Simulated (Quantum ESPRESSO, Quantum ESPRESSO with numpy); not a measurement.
# RbCl: deformation potentials from strained cells, part 2 of 2

Wanted: volume and shear deformation potentials of RbCl, with elastic constants from the same runs.

Quantum ESPRESSO 7.5; DFT PBEsol, scalar-relativistic, plane waves, PseudoDojo norm-conserving pseudopotentials.

So far. Step 6 (Ground state of the strained cell: uniform, -1 %): The run ends at a pressure of 0.48 GPa. Step 8 (Ground state of the strained cell: along z, +1 %): The run ends at a pressure of -0.20 GPa.

The database entry behind the starting cell differs from later determinations by our own check (about 0.5 % short), so it need not match the best structure at ambient conditions.

### 10. Ground state of the strained cell: along z, -1 %

The opposite sign, so that central differences cancel the even orders.

The cell differs from the one that the last finished run ended in (a 4.653 → 4.607 Å, b 4.653 → 4.607 Å, α 60.2 → 59.8°, β 60.2 → 59.8°, γ 59.7 → 60.3°).

scf.in reads:

```
 &control
    calculation='scf',
    prefix='x',
    outdir='./tmp',
    pseudo_dir='./pseudo',
    tprnfor=.true.,
    tstress=.true.,
 /
 &system
    ibrav=0,
    nat=2,
    ntyp=2,
    ecutwfc=58.0,
    occupations='fixed',
    nbnd=10,
 /
 &electrons
    conv_thr=1.0d-10,
    mixing_beta=0.7,
    electron_maxstep=100,
 /
ATOMIC_SPECIES
 Rb     85.4678  Rb.upf
 Cl     35.4500  Cl.upf
CELL_PARAMETERS angstrom
     0.000000000    3.274000000    3.241260000
     3.274000000    0.000000000    3.241260000
     3.274000000    3.274000000    0.000000000
ATOMIC_POSITIONS crystal
 Rb     0.000000000   0.000000000   0.000000000
 Cl     0.500000000   0.500000000   0.500000000
K_POINTS automatic
 6 6 6 0 0 0
```

Command:

```console
OMP_NUM_THREADS=1 mpirun -n 4 pw.x -nk 4 -in scf.in > scf.out
```

What it wrote:

```text
[banner, memory and clock lines left out]
Program PWSCF v.7.5

     Message from routine setup:
     using ibrav=0 with symmetry is DISCOURAGED, use correct ibrav instead

     G-vector sticks info

     bravais-lattice index     =            0
     lattice parameter (alat)  =       8.7060  a.u.
     unit-cell volume          =     468.9190 (a.u.)^3
     number of atoms/cell      =            2
     number of atomic types    =            2
     number of electrons       =        16.00
[...]
atom    2 type  2   force =    -0.00000000    0.00000000   -0.00000000

     Total force =     0.000000     Total SCF correction =     0.000000

     Computing stress (Cartesian axis) and pressure

          total   stress  (Ry/bohr**3)                   (kbar)     P=        1.25
   0.00000035   0.00000000  -0.00000000            0.05        0.00       -0.00
   0.00000000   0.00000035   0.00000000            0.00        0.05        0.00
  -0.00000000   0.00000000   0.00002476           -0.00        0.00        3.64

     XML data file, charge density, pseudopotentials, collected wavefunctions
[key lines of the parts left out:]
!    total energy              =     -87.09079931 Ry
convergence has been achieved in   9 iterations
```

Wall time 7.1 s (4 MPI ranks of Intel Xeon 6975P-C (Granite Rapids), shared host); peak memory 0.31 GiB; 27 s of CPU time.

The run ends at a pressure of 0.12 GPa.

### 11. Strained cell: along z, -1 %

bands.in reads:

```
 &control
  verbosity = 'high'
    calculation='bands',
    prefix='x',
    outdir='./tmp',
    pseudo_dir='./pseudo',
 /
 &system
  nbnd = 16
    ibrav=0,
    nat=2,
    ntyp=2,
    ecutwfc=58.0,
    occupations='fixed',
 /
 &electrons
  diago_full_acc = .true.
  diago_thr_init = 1.0d-9
    conv_thr=1.0d-10,
    mixing_beta=0.7,
    electron_maxstep=100,
 /
ATOMIC_SPECIES
 Rb     85.4678  Rb.upf
 Cl     35.4500  Cl.upf
CELL_PARAMETERS angstrom
     0.000000000    3.274000000    3.241260000
     3.274000000    0.000000000    3.241260000
     3.274000000    3.274000000    0.000000000
ATOMIC_POSITIONS crystal
 Rb     0.000000000   0.000000000   0.000000000
 Cl     0.500000000   0.500000000   0.500000000
K_POINTS crystal
 2
   0.000000000  0.000000000  0.000000000 1
   0.000000000  0.000000000  0.000000000 1
```

Command:

```console
OMP_NUM_THREADS=1 mpirun -n 4 pw.x -nk 4 -in bands.in > bands.out
```

What it wrote:

```text
[banner, memory and clock lines left out]
Program PWSCF v.7.5

     Atomic positions and unit cell read from directory:
     ./tmp/x.save/

     Message from routine setup:
     using ibrav=0 with symmetry is DISCOURAGED, use correct ibrav instead

     Message from routine divide_et_impera:
     suboptimal parallelization: some nodes have no k-points

     G-vector sticks info

     bravais-lattice index     =            0
     lattice parameter (alat)  =       8.7060  a.u.
     unit-cell volume          =     468.9190 (a.u.)^3
     number of atoms/cell      =            2
[...]
Band Structure Calculation
     Davidson diagonalization with overlap

     Computing kpt #:     1  of     1 on this pool

     ethr =  1.00E-09,  avg # of iterations = 58.0

     End of band structure calculation

          k = 0.0000 0.0000 0.0000 (  3495 PWs)   bands (ev):

   -22.6782 -10.8456  -6.7331  -6.7301  -6.7301   1.1406   1.1406   1.1556
     6.0650   9.0328   9.0328   9.0989  10.0100  10.0679  13.1123  18.0095

          k = 0.0000 0.0000 0.0000 (  3495 PWs)   bands (ev):

   -22.6782 -10.8456  -6.7331  -6.7301  -6.7301   1.1406   1.1406   1.1556
     6.0650   9.0328   9.0328   9.0989  10.0100  10.0679  13.1123  18.0095

     XML data file, pseudopotentials, collected wavefunctions
```

Wall time 1.7 s (4 MPI ranks); peak memory 0.31 GiB; 5.4 s of CPU time.

From the highest filled level of the list; bands 1 to 8 are filled. Levels at the listed points:

| k1 | k2 | k3 | band 6 (eV) | band 7 (eV) | band 8 (eV) | band 9 (eV) | band 10 (eV) | band 11 (eV) |
| --- | --- | --- | --- | --- | --- | --- | --- | --- |
| 0 | 0 | 0 | -0.0151 | -0.0151 | 0 | 4.909 | 7.877 | 7.877 |
| 0 | 0 | 0 | -0.0151 | -0.0151 | 0 | 4.909 | 7.877 | 7.877 |

### 12. Ground state of the strained cell: shear along [111], +1 %

A shear along [111] gives the trigonal potential and C44.

The cell differs from the one that the last finished run ended in (a 4.607 → 4.677 Å, b 4.607 → 4.677 Å, c 4.630 → 4.677 Å, α 59.8 → 58.7°, β 59.8 → 58.7°, γ 60.3 → 58.7°).

scf.in: that of step 10 with these lines changed.

```diff
@@ -25,5 +25,5 @@
 CELL_PARAMETERS angstrom
-     0.000000000    3.274000000    3.241260000
-     3.274000000    0.000000000    3.241260000
-     3.274000000    3.274000000    0.000000000
+     0.065480000    3.306740000    3.306740000
+     3.306740000    0.065480000    3.306740000
+     3.306740000    3.306740000    0.065480000
 ATOMIC_POSITIONS crystal
```

Command:

```console
OMP_NUM_THREADS=1 mpirun -n 4 pw.x -nk 4 -in scf.in > scf.out
```

What it wrote:

```text
[banner, memory and clock lines left out]
Program PWSCF v.7.5

     Message from routine setup:
     using ibrav=0 with symmetry is DISCOURAGED, use correct ibrav instead

     G-vector sticks info

     bravais-lattice index     =            0
     lattice parameter (alat)  =       8.8381  a.u.
     unit-cell volume          =     473.5144 (a.u.)^3
     number of atoms/cell      =            2
     number of atomic types    =            2
     number of electrons       =        16.00
[...]
atom    2 type  2   force =    -0.00000000    0.00000000    0.00000000

     Total force =     0.000000     Total SCF correction =     0.000000

     Computing stress (Cartesian axis) and pressure

          total   stress  (Ry/bohr**3)                   (kbar)     P=       -0.53
  -0.00000362  -0.00000737  -0.00000737           -0.53       -1.08       -1.08
  -0.00000737  -0.00000362  -0.00000737           -1.08       -0.53       -1.08
  -0.00000737  -0.00000737  -0.00000362           -1.08       -1.08       -0.53

     XML data file, charge density, pseudopotentials, collected wavefunctions
[key lines of the parts left out:]
!    total energy              =     -87.09075161 Ry
convergence has been achieved in   9 iterations
```

Wall time 6.3 s (4 MPI ranks); peak memory 0.31 GiB.

The run ends at a pressure of -0.05 GPa.

### 13. Strained cell: shear along [111], +1 %

bands.in: that of step 11 with these lines changed.

```diff
@@ -26,5 +26,5 @@
 CELL_PARAMETERS angstrom
-     0.000000000    3.274000000    3.241260000
-     3.274000000    0.000000000    3.241260000
-     3.274000000    3.274000000    0.000000000
+     0.065480000    3.306740000    3.306740000
+     3.306740000    0.065480000    3.306740000
+     3.306740000    3.306740000    0.065480000
 ATOMIC_POSITIONS crystal
```

Command:

```console
OMP_NUM_THREADS=1 mpirun -n 4 pw.x -nk 4 -in bands.in > bands.out
```

What it wrote:

```text
[banner, memory and clock lines left out]
Program PWSCF v.7.5

     Atomic positions and unit cell read from directory:
     ./tmp/x.save/

     Message from routine setup:
     using ibrav=0 with symmetry is DISCOURAGED, use correct ibrav instead

     Message from routine divide_et_impera:
     suboptimal parallelization: some nodes have no k-points

     G-vector sticks info

     bravais-lattice index     =            0
     lattice parameter (alat)  =       8.8381  a.u.
     unit-cell volume          =     473.5144 (a.u.)^3
     number of atoms/cell      =            2
[...]
Band Structure Calculation
     Davidson diagonalization with overlap

     Computing kpt #:     1  of     1 on this pool

     ethr =  1.00E-09,  avg # of iterations = 59.0

     End of band structure calculation

          k = 0.0000 0.0000 0.0000 (  3539 PWs)   bands (ev):

   -22.7700 -10.9007  -6.8259  -6.8204  -6.8204   1.0551   1.0952   1.0952
     5.9683   8.8244   9.0684   9.0684   9.9673   9.9673  13.0218  17.9175

          k = 0.0000 0.0000 0.0000 (  3539 PWs)   bands (ev):

   -22.7700 -10.9007  -6.8259  -6.8204  -6.8204   1.0551   1.0952   1.0952
     5.9683   8.8244   9.0684   9.0684   9.9673   9.9673  13.0218  17.9175

     XML data file, pseudopotentials, collected wavefunctions
```

It took 1.8 s on 4 MPI ranks; peak memory 0.31 GiB.

From the highest filled level of the list; bands 1 to 8 are filled. Levels at the listed points:

| k1 | k2 | k3 | band 6 (eV) | band 7 (eV) | band 8 (eV) | band 9 (eV) | band 10 (eV) | band 11 (eV) |
| --- | --- | --- | --- | --- | --- | --- | --- | --- |
| 0 | 0 | 0 | -0.0401 | 0 | 0 | 4.873 | 7.729 | 7.973 |
| 0 | 0 | 0 | -0.0401 | 0 | 0 | 4.873 | 7.729 | 7.973 |

### 14. Ground state of the strained cell: shear along [111], -1 %

The same strain reversed: the difference of the two runs gives the linear term.

The cell differs from the one that the last finished run ended in (a 4.677 → 4.584 Å, b 4.677 → 4.584 Å, c 4.677 → 4.584 Å, α 58.7 → 61.3°, β 58.7 → 61.3°, γ 58.7 → 61.3°).

scf.in: that of step 12 with these lines changed.

```diff
@@ -25,5 +25,5 @@
 CELL_PARAMETERS angstrom
-     0.065480000    3.306740000    3.306740000
-     3.306740000    0.065480000    3.306740000
-     3.306740000    3.306740000    0.065480000
+    -0.065480000    3.241260000    3.241260000
+     3.241260000   -0.065480000    3.241260000
+     3.241260000    3.241260000   -0.065480000
 ATOMIC_POSITIONS crystal
```

Command:

```console
OMP_NUM_THREADS=1 mpirun -n 4 pw.x -nk 4 -in scf.in > scf.out
```

What it wrote:

```text
[banner, memory and clock lines left out]
Program PWSCF v.7.5

     Message from routine setup:
     using ibrav=0 with symmetry is DISCOURAGED, use correct ibrav instead

     G-vector sticks info

     bravais-lattice index     =            0
     lattice parameter (alat)  =       8.6631  a.u.
     unit-cell volume          =     473.5125 (a.u.)^3
     number of atoms/cell      =            2
     number of atomic types    =            2
     number of electrons       =        16.00
[...]
atom    2 type  2   force =     0.00000000    0.00000000    0.00000000

     Total force =     0.000000     Total SCF correction =     0.000000

     Computing stress (Cartesian axis) and pressure

          total   stress  (Ry/bohr**3)                   (kbar)     P=       -0.53
  -0.00000362   0.00000652   0.00000652           -0.53        0.96        0.96
   0.00000652  -0.00000362   0.00000652            0.96       -0.53        0.96
   0.00000652   0.00000652  -0.00000362            0.96        0.96       -0.53

     XML data file, charge density, pseudopotentials, collected wavefunctions
[key lines of the parts left out:]
!    total energy              =     -87.09075849 Ry
convergence has been achieved in   9 iterations
```

Run time: 6.6 s. Hardware: 4 MPI ranks; peak memory 0.31 GiB; 25 s of CPU time.

The run ends at a pressure of -0.05 GPa.

### 15. Strained cell: shear along [111], -1 %

bands.in: that of step 13 with these lines changed.

```diff
@@ -26,5 +26,5 @@
 CELL_PARAMETERS angstrom
-     0.065480000    3.306740000    3.306740000
-     3.306740000    0.065480000    3.306740000
-     3.306740000    3.306740000    0.065480000
+    -0.065480000    3.241260000    3.241260000
+     3.241260000   -0.065480000    3.241260000
+     3.241260000    3.241260000   -0.065480000
 ATOMIC_POSITIONS crystal
```

Command:

```console
OMP_NUM_THREADS=1 mpirun -n 4 pw.x -nk 4 -in bands.in > bands.out
```

What it wrote:

```text
[banner, memory and clock lines left out]
Program PWSCF v.7.5

     Atomic positions and unit cell read from directory:
     ./tmp/x.save/

     Message from routine setup:
     using ibrav=0 with symmetry is DISCOURAGED, use correct ibrav instead

     Message from routine divide_et_impera:
     suboptimal parallelization: some nodes have no k-points

     G-vector sticks info

     bravais-lattice index     =            0
     lattice parameter (alat)  =       8.6631  a.u.
     unit-cell volume          =     473.5125 (a.u.)^3
     number of atoms/cell      =            2
[...]
Band Structure Calculation
     Davidson diagonalization with overlap

     Computing kpt #:     1  of     1 on this pool

     ethr =  1.00E-09,  avg # of iterations = 58.0

     End of band structure calculation

          k = 0.0000 0.0000 0.0000 (  3563 PWs)   bands (ev):

   -22.7699 -10.9008  -6.8238  -6.8238  -6.8188   1.0693   1.0693   1.1067
     5.9685   8.8990   8.8990   9.1641   9.9672   9.9672  13.0222  17.8913

          k = 0.0000 0.0000 0.0000 (  3563 PWs)   bands (ev):

   -22.7699 -10.9008  -6.8238  -6.8238  -6.8188   1.0693   1.0693   1.1067
     5.9685   8.8990   8.8990   9.1641   9.9672   9.9672  13.0222  17.8913

     XML data file, pseudopotentials, collected wavefunctions
```

The job ended after 1.8 s (4 MPI ranks; peak memory 0.31 GiB).

From the highest filled level of the list; bands 1 to 8 are filled. Levels at the listed points:

| k1 | k2 | k3 | band 6 (eV) | band 7 (eV) | band 8 (eV) | band 9 (eV) | band 10 (eV) | band 11 (eV) |
| --- | --- | --- | --- | --- | --- | --- | --- | --- |
| 0 | 0 | 0 | -0.0374 | -0.0374 | 0 | 4.862 | 7.792 | 7.792 |
| 0 | 0 | 0 | -0.0374 | -0.0374 | 0 | 4.862 | 7.792 | 7.792 |

### 16. Deformation potentials

Levels of different cells share no zero. Differences between bands need none; single edges are taken against the potential at the nuclei and a deep semicore band.

This step: DFT PBEsol, scalar-relativistic, plane waves, PseudoDojo norm-conserving pseudopotentials (Quantum ESPRESSO with numpy post-processing).

This step gave:

```yaml
bulk_modulus: 16.4 GPa
conduction_volume_potential: -0.505 eV, from the deepest semicore band
valence_volume_potential: 2.435 eV, from the deepest semicore band
c11: 38.4 GPa
c12: 5.3 GPa
c44: 5.1 GPa
shear_deformation_potential_b: -0.466 eV (Bir-Pikus, valence band at Γ)
shear_deformation_potential_d: -0.745 eV (Bir-Pikus, valence band at Γ)
effective_acoustic_potentials: 0.51, 2.72 eV, electrons and holes, as the scattering model takes them: the volume part, with a shear part where a uniaxial potential or b and d were obtained; below cubic symmetry the r.m.s. over the strain directions that were run, each counted once
volume_deformation_potential_of_the_gap: -2.94 eV, dE_gap/dlnV
pressure_coefficient_of_the_gap: 179.4 meV/GPa
```

Central differences at +-0.01; hydro per unit volume strain; trig: xy = yz = xz; mean over a degenerate set; potential at the nuclei: smooth potential under a Gaussian of 0.2 Å, mean over atoms; neither reference gives absolute potentials. Deformation, by row:

| strain | band | point | kx (Å⁻¹) | ky (Å⁻¹) | kz (Å⁻¹) | dE/d(strain), from the electrostatic potential at the nuclei (eV) | the same from the deepest semicore band (eV) | lowest branch less the mean (eV) | highest branch less the mean (eV) |
| --- | --- | --- | --- | --- | --- | --- | --- | --- | --- |
| hydro | conduction | Γ | 0 | 0 | 0 | -1.665 | -0.505 | - | - |
| hydro | valence | Γ | 0 | 0 | 0 | 1.275 | 2.435 | 0 | 0 |
| zz | conduction | Γ | 0 | 0 | 0 | -1.66 | -0.5 | - | - |
| zz | valence | Γ | 0 | 0 | 0 | 1.274 | 2.435 | -0.931 | 0.466 |
| trig | conduction | Γ | 0 | 0 | 0 | -0.012 | -0.009 | - | - |
| trig | valence | Γ | 0 | 0 | 0 | 0.006 | 0.009 | -2.582 | 1.291 |

One per cent more volume, by uniform scaling, moves the gap of 4.89 eV by -29 meV.

### 17. Summary of results

```json
{"bulk modulus": "16.4 GPa", "conduction volume potential": "-0.505 eV, from the deepest semicore band", "valence volume potential": "2.435 eV, from the deepest semicore band", "C11": "38.4 GPa", "C12": "5.3 GPa", "C44": "5.1 GPa", "shear deformation potential b": "-0.466 eV (Bir-Pikus, valence band at Γ)", "shear deformation potential d": "-0.745 eV (Bir-Pikus, valence band at Γ)", "effective acoustic potentials": "0.51, 2.72 eV, electrons and holes, as the scattering model takes them: the volume part, with a shear part where a uniaxial potential or b and d were obtained; below cubic symmetry the r.m.s. over the strain directions that were run, each counted once", "volume deformation potential of the gap": "-2.94 eV, dE_gap/dlnV", "pressure coefficient of the gap": "179.4 meV/GPa"}
```

**Reading.** The gap changes by -2.94 eV per unit of uniform volume strain, and by 179 meV per GPa of hydrostatic pressure. Uniform shrinking of the cell opens the gap. Differences between bands need no reference. Shifts of a single edge depend on the reference, and neither one used here is absolute. Spin–orbit coupling is left out, which can shift and split bands of the heavier elements.

[Launcher and loader lines and one remark on files are left out of these logs.]

[Logs are printed without paths, hosts, clocks, repeated set-up lines and the standing remarks that a program may print on its own settings, such as how far it seeks lower states.]

[Hosts, paths, dates, database ids (printed as entryN), source tags and the programs' standing remarks are cut or masked in the printed files.]
